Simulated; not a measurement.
**The hydrogen on a lattice site H_S in MgS (Fm-3m) at charge +2**

Aim: the structure, spin and electronic states of H_S in MgS (Fm-3m) with charge +2. The model is a cell of 54 host atoms with 1 S taken out and 1 H put in.

Method: plane-wave PAW DFT, PBEsol and r2SCAN; relaxation and single points of a defect supercell at fixed charge in a uniform background.

## (1) Set-up

The cell holds 54 atoms: 27 Mg, 26 S and 1 H. Its edges and angles: a = 10.992 Å, b = 10.992 Å, c = 10.992 Å, α = 60.0°, β = 60.0°, γ = 60.0°. It derives from MgS (space group Fm-3m). Nearest the centre at fractional (0.500, 0.500, 0.500): H28 at 0.00 Å, Mg51 at 2.59 Å, Mg47 at 2.59 Å, Mg35 at 2.59 Å, Mg45 at 2.59 Å, Mg29 at 2.59 Å, Mg33 at 2.59 Å, S26 at 3.66 Å. The cell carries charge +2.

As a file:

```xyz
54
Lattice="0.0000 7.7729 7.7729 7.7729 0.0000 7.7729 7.7729 7.7729 0.0000" Properties=species:S:1:pos:R:3 pbc="T T T"
Mg    0.0000    0.0000    0.0000
S     2.5910    2.5910    2.5910
Mg    2.5910    2.5910    0.0000
S     5.1819    5.1819    2.5910
Mg    5.1819    5.1819    0.0000
S     7.7729    7.7729    2.5910
Mg    2.5910    0.0000    2.5910
S     5.1819    2.5910    5.1819
Mg    5.1819    2.5910    2.5910
S     7.7729    5.1819    5.1819
Mg    7.7729    5.1819    2.5910
S    10.3638    7.7729    5.1819
Mg    5.1819    0.0000    5.1819
S     7.7729    2.5910    7.7729
Mg    7.7729    2.5910    5.1819
S    10.3638    5.1819    7.7729
Mg   10.3638    5.1819    5.1819
S    12.9548    7.7729    7.7729
Mg    0.0000    2.5910    2.5910
S     2.5910    5.1819    5.1819
Mg    2.5910    5.1819    2.5910
S     5.1819    7.7729    5.1819
Mg    5.1819    7.7729    2.5910
S     7.7729   10.3638    5.1819
Mg    2.5910    2.5910    5.1819
S     5.1819    5.1819    7.7729
Mg    5.1819    5.1819    5.1819
H     7.7729    7.7729    7.7729
Mg    7.7729    7.7729    5.1819
S    10.3638   10.3638    7.7729
Mg    5.1819    2.5910    7.7729
S     7.7729    5.1819   10.3638
Mg    7.7729    5.1819    7.7729
S    10.3638    7.7729   10.3638
Mg   10.3638    7.7729    7.7729
S    12.9548   10.3638   10.3638
Mg    0.0000    5.1819    5.1819
S     2.5910    7.7729    7.7729
Mg    2.5910    7.7729    5.1819
S     5.1819   10.3638    7.7729
Mg    5.1819   10.3638    5.1819
S     7.7729   12.9548    7.7729
Mg    2.5910    5.1819    7.7729
S     5.1819    7.7729   10.3638
Mg    5.1819    7.7729    7.7729
S     7.7729   10.3638   10.3638
Mg    7.7729   10.3638    7.7729
S    10.3638   12.9548   10.3638
Mg    5.1819    5.1819   10.3638
S     7.7729    7.7729   12.9548
Mg    7.7729    7.7729   10.3638
S    10.3638   10.3638   12.9548
Mg   10.3638   10.3638   10.3638
S    12.9548   12.9548   12.9548
```

The host's dielectric constants go in as inputs: 5.53 for the electrons alone, 14.81 with the ions, from a response run on this crystal (DFPT, PBEsol) at that run's own cell.

The cell's shortest repeat is 11.0 Å.

Spin is on, and the cell's moment is fixed at 1 μB.

## (2) Relaxing the atoms, PBEsol

Random displacements of about 0.05 Å break the site symmetry at the start, so that the relaxation can reach a distorted minimum if there is one. Forces are taken at one point at (¼, ¼, ¼). The cell holds 2 electrons fewer than the neutral one, with a uniform background that keeps it neutral on the whole. The electron count is odd, so at least one spin is unpaired; this run locks the moment at 1 μB.

qp2_M1.relax/input.yaml

```yaml
crystal:
  lattice:
    - [0.0, 2.59095128, 2.59095128]
    - [2.59095128, 0.0, 2.59095128]
    - [2.59095128, 2.59095128, 0.0]
  atoms:
    - { symbol: Mg, position: [0.0, 0.0, 0.0] }
    - { symbol: S, position: [0.5, 0.5, 0.5] }
  supercell: [3, 3, 3]
  defects: [{ substitution: { at: 27, symbol: H } }]
total_charge: 2
basis:
  ecutwfc: 420
  xc_grid: 2
hamiltonian:
  xc: pbesol
kpoints:
  mp_grid: { grid: [1, 1, 1], shift: [0.25, 0.25, 0.25] }
magnetization:
  spin_polarized: true
  initial_magnetization: 1
  spin_locking: { lock_magnetization: hard }
scf:
  occupations: { method: fixed }
  max_iter: 100
output:
  forces: true
  charged_corrections: { epsilon: 5.53, static_epsilon: 14.81 }
relax:
  f_tol: 0.02
  max_steps: 80
  random_displacement: { amplitude: 0.05, seed: 3836 }
checkpoint:
  write: "../qp2_M1.relax.run"
  compress: false
  write_wavefunctions: true
  write_every: 100000
```

On the command line:

```sh
> dft run input.yaml --threads 4 --pin off --max-ram 7536MiB --backend cpu --events-out ev --progress --plain --runs-dir out
```

Numbers of over 12 decimals in the logs are rounded to 6 here.

What it wrote:

```text
[... repeated set-up lines and file paths are left out, and long positions are rounded to six places ...]
Engine: dft, aarch64-unknown-linux-gnu
Pseudopotentials: kind: paw
Pseudopotential: Mg, paw, valence charge 10, recommended cutoff 420 eV (normal), Mg.paw
Pseudopotential: S, paw, valence charge 6, recommended cutoff 420 eV (normal), S.paw
Pseudopotential: H, paw, valence charge 1, recommended cutoff 420 eV (normal), H.paw
Functional definition: PBEsol
  exchange = pbesol_x
  correlation = pbesol_c
Crystal: 54 atoms, lattice volume = 939.229 Å³
Basis set: ecut = 420 eV, 18197 PW (Γ), exchange–correlation on 150×150×150 points (8 copies of the dense FFT grid, shifted against one another)
Bands: 267, of which v1, the nominal top of the filled ones, is band 213 counted from 1 (212 counted from 0)
Symmetry: 1 space group operations
k-points: 1
Non-local potential: Mg, projectors of the file, l = 0: 3, l = 1: 2, l = 2: 1
Non-local potential: S, projectors of the file, l = 0: 2, l = 1: 2, l = 2: 2
Non-local potential: H, projectors of the file, l = 0: 2, l = 1: 1
PAW form: soft (Blöchl's): semilocal exchange-correlation on the pseudo side does not see the compensation charge
PAW frozen core: Mg, regenerated for the run's functional, and the local potential with it (the file was generated under x = pbe(κ = 0.804, μ = 0.219515), c = pbe(β = 0.066725))
PAW frozen core: S, regenerated for the run's functional, and the local potential with it (the file was generated under x = pbe(κ = 0.804, μ = 0.219515), c = pbe(β = 0.066725))
PAW one-centre angular grid: Mg, 110 points (default); XC on 64 Gauss nodes
PAW one-centre angular grid: S, 110 points (default); XC on 64 Gauss nodes
PAW one-centre angular grid: H, 110 points (default); XC on 64 Gauss nodes
Initial density: superposition of atomic densities (chi_scale 0.1, normalization cell, long waves kept (reshape's long-wave potential 0.16 eV rms))
Starting moments: Σ|m| = 1 μB on 54 of 54 sites
Initial wavefunctions: pseudopotential atomic-orbital guess
Functional: x = pbesol(κ = 0.804, μ = 0.123457), c = pbesol(β = 0.046)
iter 1 solved again at ethr=2.38e-3 eV; its pass at ethr=3.10e-3 eV (dr2=1.01e1 eV) is discarded
SCF iter   1: F=—  HF=-74738.289659 eV  |F-HF|=—  |Δ(HF+E_count)|=         —  Δρ=2.19e-2 (↑1.97e-2 ↓2.19e-2)  dr2=1.01e1  dr2_m=3.49e-2  M=1.000 μB ∫|m|=1.017 μB  β_m=0.30  ethr=2.38e-3  ⟨swp⟩=1.0  Hψ=2376  notcnv=0  defer=96
preconditioner: auto → Resta (q_TF=auto, 2.391 Å⁻¹)  ε∞=3.9  [insulator: Δε(μ)=0.033 eV  Ē_g=10.376 eV  n_scr=180 (ndim 8)  ℏωp=17.5 eV  f_vac=0.000  ε∞_Penn≈3.9]
spin=Collinear: Resta preconditioning applied to the charge; magnetization (m = ρ↑ − ρ↓) channel mixes plain (no charge-response kernel on spin).
SCF iter   2: F=—  HF=-74736.919419 eV  |F-HF|=—  |Δ(HF+E_count)|=    1.37e0  Δρ=1.52e-2 (↑1.37e-2 ↓1.52e-2)  dr2=5.00e0  dr2_m=1.72e-2  M=1.000 μB ∫|m|=1.030 μB  β_m=0.63  ethr=2.37e-3  ⟨swp⟩=2.0  Hψ=447  notcnv=0  defer=99
SCF iter   3: F=—  HF=-74736.445446 eV  |F-HF|=—  |Δ(HF+E_count)|=   4.74e-1  Δρ=1.91e-3 (↑1.89e-3 ↓1.91e-3)  dr2=1.11e-1  dr2_m=2.63e-4  M=1.000 μB ∫|m|=1.085 μB  β_m=0.75  ethr=1.18e-3  ⟨swp⟩=2.0  Hψ=822  notcnv=0  defer=99
SCF iter   4: F=—  HF=-74736.490136 eV  |F-HF|=—  |Δ(HF+E_count)|=   4.47e-2  Δρ=4.72e-4 (↑3.41e-4 ↓4.72e-4)  dr2=7.49e-3  dr2_m=1.44e-4  M=1.000 μB ∫|m|=1.099 μB  β_m=0.77  ethr=2.61e-5  ⟨swp⟩=3.5  Hψ=740  notcnv=0  defer=105
SCF iter   5: F=—  HF=-74736.490711 eV  |F-HF|=—  |Δ(HF+E_count)|=   5.75e-4  Δρ=2.04e-4 (↑1.45e-4 ↓2.04e-4)  dr2=1.28e-3  dr2_m=3.04e-5  M=1.000 μB ∫|m|=1.099 μB  β_m=0.81  ethr=1.76e-6  ⟨swp⟩=2.0  Hψ=653  notcnv=0  defer=105
SCF iter   6: F=—  HF=-74736.490986 eV  |F-HF|=—  |Δ(HF+E_count)|=   2.75e-4  Δρ=9.52e-5 (↑4.65e-5 ↓9.52e-5)  dr2=2.42e-4  dr2_m=1.24e-5  M=1.000 μB ∫|m|=1.099 μB  β_m=0.75  ethr=3.00e-7  ⟨swp⟩=2.0  Hψ=600  notcnv=0  defer=105
SCF iter   7: F=—  HF=-74736.491000 eV  |F-HF|=—  |Δ(HF+E_count)|=   1.40e-5  Δρ=4.25e-5 (↑1.57e-5 ↓4.25e-5)  dr2=4.28e-5  dr2_m=3.02e-6  M=1.000 μB ∫|m|=1.099 μB  β_m=0.70  ethr=5.70e-8  ⟨swp⟩=2.0  Hψ=604  notcnv=0  defer=105
SCF iter   8: F=—  HF=-74736.491002 eV  |F-HF|=—  |Δ(HF+E_count)|=   2.09e-6  Δρ=8.24e-6 (↑6.42e-6 ↓8.24e-6)  dr2=2.49e-6  dr2_m=4.88e-8  M=1.000 μB ∫|m|=1.099 μB  β_m=0.75  ethr=2.35e-9  ⟨swp⟩=3.0  Hψ=1338  notcnv=0
SCF iter   9: F=-74736.491002 eV  HF=-74736.491002 eV  |F-HF|=1.98e-8  |Δ(HF+E_count)|=   7.04e-7  Δρ=2.45e-6 (↑2.05e-6 ↓2.45e-6)  dr2=2.48e-7  dr2_m=3.34e-9  M=1.000 μB ∫|m|=1.099 μB  ethr=5.85e-10  ⟨swp⟩=3.0  Hψ=1001  notcnv=0
SCF 1 converged in 9 iterations: F = -74736.491002 eV  dr2 = 2.48e-7
  greatest PAW one-centre occupation: 1.000 electrons in one spin orbital (limit 2), on the Mg atom at site 0 (counted from 0), in its partial waves of l = 0
relax step   1: F+E_penalty+E_count = -74736.49100244 eV  Δ(F+E_penalty+E_count) = +0.000e0 eV  max|allowed force component| = 5.340e-1 eV/Å  Δτ_max = 0.0000 Å  (9 SCF iters, dr2 threshold 1.00e-5 eV, accepted)
[... the SCF cycles and remarks between the steps are left out from here to the last step ...]
relax step   2: F+E_penalty+E_count = -74736.80900971 eV  Δ(F+E_penalty+E_count) = -3.180e-1 eV  max|allowed force component| = 2.234e-1 eV/Å  Δτ_max = 0.0815 Å  (7 SCF iters, dr2 threshold 1.78e-5 eV, accepted)
relax step   3: F+E_penalty+E_count = -74736.86713395 eV  Δ(F+E_penalty+E_count) = -5.812e-2 eV  max|allowed force component| = 8.548e-2 eV/Å  Δτ_max = 0.0495 Å  (7 SCF iters, dr2 threshold 3.12e-6 eV, accepted)
relax step   4: F+E_penalty+E_count = -74736.88193782 eV  Δ(F+E_penalty+E_count) = -1.480e-2 eV  max|allowed force component| = 2.869e-2 eV/Å  Δτ_max = 0.0217 Å  (7 SCF iters, dr2 threshold 1.07e-6 eV, accepted)
relax step   5: F+E_penalty+E_count = -74736.88283563 eV  Δ(F+E_penalty+E_count) = -8.978e-4 eV  max|allowed force component| = 2.302e-2 eV/Å  Δτ_max = 0.0159 Å  (7 SCF iters, accepted)
SCF iter   1: F=—  HF=-74736.883857 eV  |F-HF|=—  |Δ(HF+E_count)|=         —  Δρ=1.74e-4 (↑1.44e-4 ↓1.74e-4)  dr2=5.60e-4  dr2_m=8.23e-6  M=1.000 μB ∫|m|=1.098 μB  β_m=0.30  ethr=1.73e-6  ⟨swp⟩=5.0  Hψ=1101  notcnv=0  defer=105
SCF iter   2: F=—  HF=-74736.883796 eV  |F-HF|=—  |Δ(HF+E_count)|=   6.12e-5  Δρ=1.23e-4 (↑1.04e-4 ↓1.23e-4)  dr2=2.75e-4  dr2_m=3.54e-6  M=1.000 μB ∫|m|=1.098 μB  β_m=0.65  ethr=1.32e-7  ⟨swp⟩=1.0  Hψ=568  notcnv=0  defer=104
SCF iter   3: F=—  HF=-74736.883744 eV  |F-HF|=—  |Δ(HF+E_count)|=   5.17e-5  Δρ=1.44e-5 (↑1.05e-5 ↓1.44e-5)  dr2=6.53e-6  dr2_m=1.89e-7  M=1.000 μB ∫|m|=1.098 μB  β_m=0.67  ethr=6.47e-8  ⟨swp⟩=2.0  Hψ=849  notcnv=0  defer=98
SCF iter   4: F=—  HF=-74736.883405 eV  |F-HF|=—  |Δ(HF+E_count)|=   3.40e-4  Δρ=5.25e-6 (↑4.36e-6 ↓5.25e-6)  dr2=8.18e-7  dr2_m=1.36e-8  M=1.000 μB ∫|m|=1.098 μB  β_m=0.74  ethr=1.54e-9  ⟨swp⟩=2.0  Hψ=807  notcnv=0  defer=98
SCF iter   5: F=—  HF=-74736.883405 eV  |F-HF|=—  |Δ(HF+E_count)|=   1.31e-7  Δρ=2.04e-6 (↑1.40e-6 ↓2.04e-6)  dr2=1.52e-7  dr2_m=4.08e-9  M=1.000 μB ∫|m|=1.098 μB  β_m=0.78  ethr=1.93e-10  ⟨swp⟩=2.0  Hψ=807  notcnv=0  defer=98
iter 6 did not close the SCF: its close was put off for a magnetic moment that had not settled (scf_convergence_deferred on its scf_iter line)
SCF iter   6: F=-74736.883405 eV  HF=-74736.883405 eV  |F-HF|=1.02e-8  |Δ(HF+E_count)|=  8.44e-10  Δρ=6.34e-7 (↑3.60e-7 ↓6.34e-7)  dr2=1.80e-8  dr2_m=5.20e-10  M=1.000 μB ∫|m|=1.098 μB  β_m=0.77  ethr=2.35e-11  ⟨swp⟩=3.0  Hψ=1339  notcnv=0
SCF iter   7: F=-74736.883405 eV  HF=-74736.883405 eV  |F-HF|=4.07e-10  |Δ(HF+E_count)|=  9.90e-10  Δρ=1.86e-7 (↑1.58e-7 ↓1.86e-7)  dr2=1.51e-9  dr2_m=1.85e-11  M=1.000 μB ∫|m|=1.098 μB  ethr=4.25e-12  ⟨swp⟩=1.5  Hψ=1157  notcnv=0
SCF 6 converged in 7 iterations: F = -74736.883405 eV  dr2 = 1.51e-9
relax step   6: F+E_penalty+E_count = -74736.88340487 eV  Δ(F+E_penalty+E_count) = -5.692e-4 eV  max|allowed force component| = 5.328e-3 eV/Å  Δτ_max = 0.0075 Å  (7 SCF iters, accepted)
NSCF: frozen V_eff on 1 k-points
the band table was solved once a step of the walk had ended and its energy, with any forces and stress, was formed, with the checks that follow a solve (2283 applications of the Hamiltonian). They found nothing against the state; [...]
SCF converged after 7 iterations
Stability checked in part: among states of this total moment the steps that led to this state did not find it unstable. No probe was made; neither looks for a lower state of another moment (fixed_total_moment; see scf.lower_state_search)
Magnetization: 1.0000 μB (213.0000 up, 212.0000 down)
Absolute magnetization: 1.0964 μB (∫|ρ↑−ρ↓|, with the PAW one-centre terms)
Spin contamination: 0.0003 ħ² per cell (⟨S²⟩ above its minimum at these occupations)
Per-site moments (μB) at R_I (Å): [(0.000922304, 1.059791), (0.019925, 1.064207), (0.000422705, 1.069283), [... 51 left out ...]
Free energy (F): -74736.883405 eV
Harris-Foulkes:  -74736.883405 eV  (|F-HF|=4.07e-10)
Internal energy: -74736.883405 eV  (E = F + TS)
E sigma→0 (E₀):  -74736.883405 eV
Fermi energy:    6.238809 (↑ 6.220432, ↓ 6.238809) eV
--- Per-component energies (eV) ---
  E_band       = -8957.289170
  E_kinetic    = 4883.199543
  E_local      = -45134.759780  (includes V_loc(G=0)·N_el)
  E_nonlocal   = 3323.280371
  E_hartree    = 16079.393619
  E_xc         = -3304.675461
  E_vxc        = -3317.591023  (∫ρ·V_xc dr)
  E_paw        = -22791.116722  (= ΣΔE_a)
  E_vpaw       = -870.204604  (= ΣTr[D̂ρ^β])
  E_aug_tail   = -0.001032  (compensation charges beyond the density's cutoff)
  E_ewald      = -27795.403906
  E_core_change = 3.199963  (= ΣΔE_core)
  E_smearing   = -0.000000  (= −TS)
  E_closure    = -0.000000  (closes the sum)
  E_deformation_potential = 26.898837  (in the stress; not in F)
  Σ components = -74736.883405   (vs F -74736.883405, Δ=0.00e0)
--- Forces (eV/Å), atoms counted from 1 ---
  atom   1  Mg     0.00118099     0.00002475    -0.00098247
  atom   2  S      0.00091129     0.00076408     0.00119177
  [... 25 atoms left out ...]
  atom  28  H     -0.00008674    -0.00146282     0.00033044
  atom  29  Mg     0.00031838     0.00185572     0.00532839
  [... 3 atoms left out ...]
  atom  33  Mg    -0.00154721     0.00003491    -0.00150762
  [... 1 atom left out ...]
  atom  35  Mg     0.00198912     0.00322714     0.00006027
  [... 4 atoms left out ...]
  atom  40  S     -0.00077141     0.00082663     0.00023493
  [... 3 atoms left out ...]
  atom  44  S     -0.00141434     0.00077157    -0.00018029
  atom  45  Mg    -0.00296869     0.00002952    -0.00202886
  atom  46  S     -0.00159259     0.00238294     0.00005929
  atom  47  Mg     0.00100782     0.00157553    -0.00176952
  [... 3 atoms left out ...]
  atom  51  Mg     0.00037162     0.00027650    -0.00453394
  [... 3 atoms left out ...]
  max |Σ_I F_I| component: 8.04e-6 eV/Å
--- Charged-cell corrections in eV (Makov–Payne, q = +2.000 e, ε = 14.810) ---
  F (periodic)     = -74736.883405  (uncorrected; the corrections below are reported, never added to it)
  E_corr1          = +0.573512  (monopole, q²α_M/2εL)
  F Makov-Payne    = -74736.309893  (F + E_corr1; no measured alignment; for a localised charge, not one spread in a band: unchecked)
  no potential alignment in this run, which stands beside a crystal: run the host's input off dft write-host-input, and read the two finished runs by dft place-levels (neither reads a slab, a wire or a sheet, whose cell leaves a vacuum)
--- Band table (eV) ---
  k-point 0 ↑: bands = ["-68.1198", "-68.1196", "-68.1152", "-68.1125", [... 259 left out ...] "13.5913", "13.6567", "13.6584", "13.7430"]
  k-point 0 ↓: bands = ["-68.1198", "-68.1196", "-68.1151", "-68.1125", [... 259 left out ...] "13.6018", "13.6720", "13.6767", "13.7606"]
--- Relaxed structure (6 steps of the walk, 6 accepted, 0 SCFs on fresh bases) ---
  F+E_penalty+E_count = -74736.88340487 eV   max|allowed force component| = 5.328e-3 eV/Å
  atoms:
    - { symbol: Mg, position: [0.000960, -0.000407, 0.000134] }
    - { symbol: S, position: [0.167360, 0.166417, 0.166309] }
    [... 25 atoms left out ...]
    - { symbol: H, position: [0.498680, 0.500657, 0.498194] }
    - { symbol: Mg, position: [0.329291, 0.329116, 0.671206] }
    [... 3 atoms left out ...]
    - { symbol: Mg, position: [0.331011, 0.669055, 0.331991] }
    [... 1 atom left out ...]
    - { symbol: Mg, position: [0.330873, 0.669307, 0.668192] }
    [... 4 atoms left out ...]
    - { symbol: S, position: [0.830478, 0.169798, 0.500069] }
    [... 3 atoms left out ...]
    - { symbol: S, position: [0.830417, 0.500106, 0.169974] }
    - { symbol: Mg, position: [0.669629, 0.330784, 0.331872] }
    - { symbol: S, position: [0.830370, 0.499979, 0.499384] }
    - { symbol: Mg, position: [0.671680, 0.328878, 0.669353] }
    [... 3 atoms left out ...]
    - { symbol: Mg, position: [0.672135, 0.670923, 0.327989] }
    [... 3 atoms left out ...]
```

Elapsed: 1.9 min, on 4 threads of Arm Neoverse V2, shared host; peak memory 2.8 GiB.

Step by step:

| step | energy less that of the first step (eV) | largest force component (eV/Å) |
| --- | --- | --- |
| 1 | 0.0000 | 0.5340 |
| 2 | -0.3180 | 0.2234 |
| 3 | -0.3761 | 0.0855 |
| 4 | -0.3909 | 0.0287 |
| 5 | -0.3918 | 0.0230 |
| 6 | -0.3924 | 0.0053 |

The atoms that moved most (Å, from the sites as typed, ahead of the random displacement, the mean shift of all atoms taken out):

| atom | dx | dy | dz | length |
| --- | --- | --- | --- | --- |
| Mg51 | -0.006 | -0.003 | 0.073 | 0.073 |
| Mg29 | 0.005 | 0.000 | -0.067 | 0.067 |
| Mg47 | -0.011 | 0.056 | 0.002 | 0.057 |
| S30 | -0.035 | -0.032 | 0.001 | 0.048 |
| S26 | 0.031 | 0.029 | -0.001 | 0.043 |
| S34 | -0.034 | -0.002 | -0.025 | 0.042 |
| S46 | -0.002 | -0.032 | -0.026 | 0.041 |
| S22 | 0.033 | 0.000 | 0.024 | 0.040 |

The largest force component ends at 0.0053 eV/Å, within the tolerance of 0.02 eV/Å. The energy fell by 0.39 eV, counted from the randomly displaced start.

Neighbours of H28 at the end:

| atom | distance (Å) |
| --- | --- |
| Mg33 | 2.595 |
| Mg45 | 2.613 |
| Mg35 | 2.632 |
| Mg29 | 2.650 |
| Mg51 | 2.672 |
| Mg47 | 2.675 |
| S26 | 3.597 |
| S10 | 3.604 |
| S32 | 3.612 |
| S16 | 3.614 |
| S22 | 3.615 |
| S12 | 3.626 |
| S44 | 3.627 |
| S34 | 3.633 |
| S24 | 3.640 |
| S30 | 3.641 |

(Part 1 of 2 ends here.)

[Logs are printed without paths, hosts, clocks, repeated set-up lines and the standing remarks that a program may print on its own settings, such as how far it seeks lower states.]

[Hosts, paths, dates, database ids (printed as entryN), source tags and the programs' standing remarks are cut or masked in the printed files.]

[A defect's name tells the site on which it was built; relaxed atoms can leave that site.]

[For some hosts the program warned that the k-mesh of the response run may be too coarse for force constants and the static dielectric constant; such warnings are not shown here.]
